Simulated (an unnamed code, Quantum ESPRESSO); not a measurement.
# LiAu (Pm-3m): what goes wrong in a phonon run

Wanted: the program's answer to mistakes in the inputs for LiAu (Pm-3m).

Calculated with Quantum ESPRESSO 7.5; DFT LDA, scalar-relativistic, plane waves, PseudoDojo stringent norm-conserving pseudopotentials.

**1. Starting point**

The structure is cubic, space group Pm-3m (No. 221). The conventional cell has a = 3.013 Å, b = 3.013 Å, c = 3.013 Å, α = 90.00°, β = 90.00°, γ = 90.00°. Nearest to Li lie 8 Au at 2.61 Å. Nearest to Au lie 8 Li at 2.61 Å. Farther neighbours are not listed.

Coordinates:

```
Li Au
1.0
     3.01251    0.00000    0.00000
     0.00000    3.01251    0.00000
     0.00000    0.00000    3.01251
Li Au
1 1
Direct
  0.00000 0.00000 0.00000
  0.50000 0.50000 0.50000
```

**2. Self-consistent run for the response**

Perturbation theory inherits every error of the wavefunctions, so the threshold is set near the limit of the arithmetic. Occupations are smeared.

File scf.in:

```
 &control
    calculation='scf',
    prefix='x',
    outdir='./tmp',
    pseudo_dir='./pseudo',
    tprnfor=.true.,
    tstress=.true.,
 /
 &system
    ibrav=1,
    celldm(1)=5.69281622,
    nat=2,
    ntyp=2,
    ecutwfc=96.0,
    occupations='smearing',
    smearing='mv',
    degauss=0.02,
 /
 &electrons
    conv_thr=1.0d-12,
    mixing_beta=0.7,
    electron_maxstep=100,
 /
ATOMIC_SPECIES
 Li      6.9400  Li.upf
 Au    196.9666  Au.upf
ATOMIC_POSITIONS crystal
 Li     0.000000000   0.000000000   0.000000000
 Au     0.500000000   0.500000000   0.500000000
K_POINTS automatic
 12 12 12 0 0 0
```

Started as:

```console
> OMP_NUM_THREADS=1 mpirun -n 4 pw.x -nk 4 -in scf.in > scf.out
```

The log of the run:

```text
[banners, grids, parts of the stress and lines that vanish by symmetry left out]
Program PWSCF v.7.5
     bravais-lattice index     =            1
     lattice parameter (alat)  =       5.6928  a.u.
[...]
kinetic-energy cutoff     =      96.0000  Ry
     charge density cutoff     =     384.0000  Ry
     scf convergence threshold =      1.0E-12
[...]
Exchange-correlation= SLA  PW   NOGX NOGC
                           (   1   4   0   0   0   0   0)
[...]
48 Sym. Ops., with inversion, found
[...]
number of k points=    84  Marzari-Vanderbilt smearing, width (Ry)=  0.0200
[...]
End of self-consistent calculation
[...]
the Fermi energy is    13.7931 ev
!    total energy              =    -309.61761439 Ry
[...]
convergence has been achieved in  11 iterations
[...]
atom    1 type  1   force =     0.00000000    0.00000000    0.00000000
     atom    2 type  2   force =     0.00000000    0.00000000    0.00000000
     Total force =     0.000000     Total SCF correction =     0.000000
[...]
total   stress  (Ry/bohr**3)                   (kbar)     P=       -2.66
[...]
XML data file, charge density, pseudopotentials, collected wavefunctions

   JOB DONE.
```

Run time: 11 s. Hardware: 4 MPI ranks of Arm Neoverse V2, shared host; 44 s of CPU time.

Numbers from this step:

```
volume per atom   : 13.67 Å³
pressure          : -0.266 GPa
gap on the k-mesh : 0 eV
```

The cell stands at -0.27 GPa, close enough for stiff modes, while soft ones can move.

**3. Linear response at Γ**

At q = 0 one unit cell holds all displacements; symmetry groups them into irreducible representations that are solved one by one. With smeared occupations no response to a homogeneous field can be asked.

File ph.in:

```
phonons
 &inputph
    prefix='x',
    outdir='./tmp',
    fildyn='g.dyn',
    tr2_ph=1.0d-18,
    alpha_mix(1)=0.4,
    nmix_ph=8,
 /
0.000000000 0.000000000 0.000000000
```

Started as:

```console
> OMP_NUM_THREADS=1 mpirun -n 4 ph.x -nk 4 -in ph.in > ph.out
```

The log of the run:

```text
[banners, grids, parts of the stress and lines that vanish by symmetry left out]
[banner, memory and clock lines left out]
Program PHONON v.7.5

     ./tmp/x.save/

     IMPORTANT: XC functional enforced from input :
     Exchange-correlation= PW
                           (   1   4   0   0   0   0   0)
     Any further DFT definition will be discarded
     Please, verify this is what you really want

     G-vector sticks info

     Reading collected, re-writing distributed wavefunctions in ./tmp/

     Number and degeneracy of irreps per q-point
       N         xq(1)         xq(2)         xq(3)   N irreps
       1   0.000000000   0.000000000   0.000000000       2
        3   3

     Calculation of q =    0.0000000   0.0000000   0.0000000

     phonons

     bravais-lattice index     =            1
     lattice parameter (alat)  =       5.6928  a.u.
     unit-cell volume          =     184.4937 (a.u.)^3
     number of atoms/cell      =            2
     number of atomic types    =            2
     kinetic-energy cut-off    =      96.0000  Ry
     charge density cut-off    =     384.0000  Ry
     convergence threshold     =      1.0E-18
     beta                      =       0.4000
     number of iterations used =            8
     Exchange-correlation= PW
                           (   1   4   0   0   0   0   0)

     celldm(1)=    5.69282  celldm(2)=    0.00000  celldm(3)=    0.00000
     celldm(4)=    0.00000  celldm(5)=    0.00000  celldm(6)=    0.00000

     crystal axes: (cart. coord. in units of alat)
               a(1) = (  1.0000  0.0000  0.0000 )
               a(2) = (  0.0000  1.0000  0.0000 )
               a(3) = (  0.0000  0.0000  1.0000 )

     reciprocal axes: (cart. coord. in units 2 pi/alat)
               b(1) = (  1.0000  0.0000  0.0000 )
               b(2) = (  0.0000  1.0000  0.0000 )
               b(3) = (  0.0000  0.0000  1.0000 )

     Atoms inside the unit cell:

     Cartesian axes

     site n.  atom      mass           positions (alat units)
        1  Li      6.9400   tau(    1) = (    0.00000    0.00000    0.00000  )
        2  Au    196.9666   tau(    2) = (    0.50000    0.50000    0.50000  )

     Computing dynamical matrix for
                    q = (   0.0000000   0.0000000   0.0000000 )

     49 Sym.Ops. (with q -> -q+G )

     G cutoff =  315.2287  (  23583 G-vectors)     FFT grid: ( 36, 36, 36)

     number of k points=    84  Marzari-Vanderbilt smearing, width (Ry)=  0.0200
                       cart. coord. in units 2pi/alat
        k(    1) = (   0.0000000   0.0000000   0.0000000), wk =   0.0011574
        k(    2) = (   0.0000000   0.0000000   0.0833333), wk =   0.0069444
        k(    3) = (   0.0000000   0.0000000   0.1666667), wk =   0.0069444
        [... further k-points left out ...]

     PseudoPot. # 1 for Li read from file:
     ./pseudo/Li.upf
     Pseudo is Norm-conserving, Zval =  3.0
     Using radial grid of 1944 points,  4 beta functions with:
                l(1) =   0
                l(2) =   0
                l(3) =   1
                l(4) =   1

     PseudoPot. # 2 for Au read from file:
     ./pseudo/Au.upf
     Pseudo is Norm-conserving + core correction, Zval = 19.0
     Using radial grid of 1324 points,  7 beta functions with:
                l(1) =   0
                l(2) =   0
                l(3) =   1
                l(4) =   1
                l(5) =   2
                l(6) =   2
                l(7) =   3

     Mode symmetry, O_h (m-3m)  point group:

     Atomic displacements:
     There are    2 irreducible representations

     Representation     1      3 modes -  To be done

     Representation     2      3 modes -  To be done

     Alpha used in Ewald sum =   2.8000

     Representation #   1 modes #   1   2   3

     Self-consistent Calculation
      thresh= 1.000E-02 alpha_mix =  0.400 |ddv_scf|^2 =  1.405E-05
      thresh= 3.749E-04 alpha_mix =  0.400 |ddv_scf|^2 =  2.620E-07
      thresh= 5.119E-05 alpha_mix =  0.400 |ddv_scf|^2 =  8.387E-09
      thresh= 9.158E-06 alpha_mix =  0.400 |ddv_scf|^2 =  2.990E-11
      thresh= 5.468E-07 alpha_mix =  0.400 |ddv_scf|^2 =  4.864E-12
      thresh= 2.205E-07 alpha_mix =  0.400 |ddv_scf|^2 =  7.862E-14
      thresh= 2.804E-08 alpha_mix =  0.400 |ddv_scf|^2 =  3.089E-16
      thresh= 1.758E-09 alpha_mix =  0.400 |ddv_scf|^2 =  7.115E-17
      thresh= 8.435E-10 alpha_mix =  0.400 |ddv_scf|^2 =  2.851E-19

     End of self-consistent calculation

     Convergence has been achieved

     Representation #   2 modes #   4   5   6

     Self-consistent Calculation
      thresh= 1.000E-02 alpha_mix =  0.400 |ddv_scf|^2 =  2.144E-07
      thresh= 4.630E-05 alpha_mix =  0.400 |ddv_scf|^2 =  3.718E-08
      thresh= 1.928E-05 alpha_mix =  0.400 |ddv_scf|^2 =  2.520E-09
      thresh= 5.020E-06 alpha_mix =  0.400 |ddv_scf|^2 =  2.381E-11
      thresh= 4.879E-07 alpha_mix =  0.400 |ddv_scf|^2 =  2.070E-13
      thresh= 4.550E-08 alpha_mix =  0.400 |ddv_scf|^2 =  3.964E-14
      thresh= 1.991E-08 alpha_mix =  0.400 |ddv_scf|^2 =  4.413E-16
      thresh= 2.101E-09 alpha_mix =  0.400 |ddv_scf|^2 =  1.767E-18
      thresh= 1.329E-10 alpha_mix =  0.400 |ddv_scf|^2 =  3.214E-19

     End of self-consistent calculation

     Convergence has been achieved

     Number of q in the star =    1
     List of q in the star:
          1   0.000000000   0.000000000   0.000000000

     Diagonalizing the dynamical matrix

     q = (    0.000000000   0.000000000   0.000000000 )

 **************************************************************************
     freq (    1) =       0.033526 [THz] =       1.118302 [cm-1]
     freq (    2) =       0.033526 [THz] =       1.118302 [cm-1]
     freq (    3) =       0.033526 [THz] =       1.118302 [cm-1]
     freq (    4) =      11.146274 [THz] =     371.799693 [cm-1]
     freq (    5) =      11.146274 [THz] =     371.799693 [cm-1]
     freq (    6) =      11.146274 [THz] =     371.799693 [cm-1]
 **************************************************************************

     Mode symmetry, O_h (m-3m)  point group:

     freq (   1-   3) =          1.1  [cm-1]   --> T_1u G_15  G_4- I
     freq (   4-   6) =        371.8  [cm-1]   --> T_1u G_15  G_4- I
```

Wall time 2.4 min (4 MPI ranks).

This step gave:

| Quantity | Value |
| --- | --- |
| largest acoustic frequency at the zone centre before the sum rule | 1.12 cm⁻¹ |
| highest optical zone-centre mode (no LO-TO term) | 371.8 cm⁻¹ |
| lowest optical zone-centre mode | 371.8 cm⁻¹ |

Optical modes; normalised displacements of the dynamical-matrix file. Modes at Γ, with each element's share of the kinetic energy:

```tsv
mode	frequency (cm⁻¹)	symmetry	Li %	Au %
1	371.8	T1u	97	3
2	371.8	T1u	97	3
3	371.8	T1u	97	3
```

Displacements in mode 2 (371.8 cm⁻¹), the largest set to 1:
```
Li1  0.00  0.00 -1.00
Au2  0.00  0.00  0.04
```

The acoustic modes at Γ come out as far as 1.1 cm⁻¹ from zero, where they should vanish, a small numerical error.

**4. Ground state: a cutoff typed in eV**

A fault is put into the input on purpose.

scf.in, as its differences from that of step 2:

```diff
@@ -13,3 +13,3 @@
     ntyp=2,
-    ecutwfc=96.0,
+    ecutwfc=1306,
     occupations='smearing',
@@ -19,5 +19,5 @@
  &electrons
-    conv_thr=1.0d-12,
+    conv_thr=1.0d-10,
     mixing_beta=0.7,
-    electron_maxstep=100,
+    electron_maxstep=60,
  /
```

Started as:

```console
> OMP_NUM_THREADS=1 mpirun -n 4 pw.x -nk 4 -in scf.in > scf.out
```

The log of the run:

```text
[banners, grids, parts of the stress and lines that vanish by symmetry left out]
[banner, memory and clock lines left out]
Program PWSCF v.7.5

     G-vector sticks info

     bravais-lattice index     =            1
     lattice parameter (alat)  =       5.6928  a.u.
     unit-cell volume          =     184.4937 (a.u.)^3
     number of atoms/cell      =            2
     number of atomic types    =            2
     number of electrons       =        22.00
     number of Kohn-Sham states=           15
     kinetic-energy cutoff     =    1306.0000  Ry
     charge density cutoff     =    5224.0000  Ry
     scf convergence threshold =      1.0E-10
     mixing beta               =       0.7000
     number of iterations used =            8  plain     mixing
     Exchange-correlation= SLA  PW   NOGX NOGC
                           (   1   4   0   0   0   0   0)

     celldm(1)=   5.692816  celldm(2)=   0.000000  celldm(3)=   0.000000
     celldm(4)=   0.000000  celldm(5)=   0.000000  celldm(6)=   0.000000

     crystal axes: (cart. coord. in units of alat)
               a(1) = (   1.000000   0.000000   0.000000 )
               a(2) = (   0.000000   1.000000   0.000000 )
               a(3) = (   0.000000   0.000000   1.000000 )

     reciprocal axes: (cart. coord. in units 2 pi/alat)
               b(1) = (  1.000000  0.000000  0.000000 )
               b(2) = (  0.000000  1.000000  0.000000 )
               b(3) = (  0.000000  0.000000  1.000000 )

     PseudoPot. # 1 for Li read from file:
     ./pseudo/Li.upf
     Pseudo is Norm-conserving, Zval =  3.0

     PseudoPot. # 2 for Au read from file:
     ./pseudo/Au.upf
     Pseudo is Norm-conserving + core correction, Zval = 19.0

     atomic species   valence    mass     pseudopotential
     Li                3.00     6.94000     Li( 1.00)
     Au               19.00   196.96660     Au( 1.00)

     48 Sym. Ops., with inversion, found

   Cartesian axes

     site n.     atom                  positions (alat units)
         1        Li     tau(   1) = (   0.0000000   0.0000000   0.0000000  )
         2        Au     tau(   2) = (   0.5000000   0.5000000   0.5000000  )

     number of k points=    84  Marzari-Vanderbilt smearing, width (Ry)=  0.0200
                       cart. coord. in units 2pi/alat
        k(    1) = (   0.0000000   0.0000000   0.0000000), wk =   0.0011574
        k(    2) = (   0.0000000   0.0000000   0.0833333), wk =   0.0069444
        k(    3) = (   0.0000000   0.0000000   0.1666667), wk =   0.0069444
        [... further k-points left out ...]

     Dense  grid:  1175943 G-vectors     FFT dimensions: ( 135, 135, 135)

     Initial potential from superposition of free atoms

     starting charge      21.9953, renormalised to      22.0000
     Starting wfcs are   12 randomized atomic wfcs +    3 random wfcs

     per-process dynamical memory:  1294.6 Mb

     Self-consistent Calculation

     iteration #  1     ecut=  1306.00 Ry     beta= 0.70
     Davidson diagonalization with overlap
```

Elapsed: 90 s, on 4 MPI ranks.

The run was cut off at its time limit.

The fault: a cutoff typed in eV.

pw.x reads Rydberg, so the basis is 13.6 times higher in energy and about 50 times larger than meant.

**5. Outcome**

```
A cutoff typed in eV (pw.x) : cut off at the time limit
```

What this shows: With a cutoff typed in eV the run met its time limit without a result.

[Host names and launcher messages were left out of these logs when they were recorded.]

[Logs are printed without paths, hosts, clocks, repeated set-up lines and the standing remarks that a program may print on its own settings, such as how far it seeks lower states.]

[Hosts, paths, dates, database ids (printed as entryN), source tags and the programs' standing remarks are cut or masked in the printed files.]
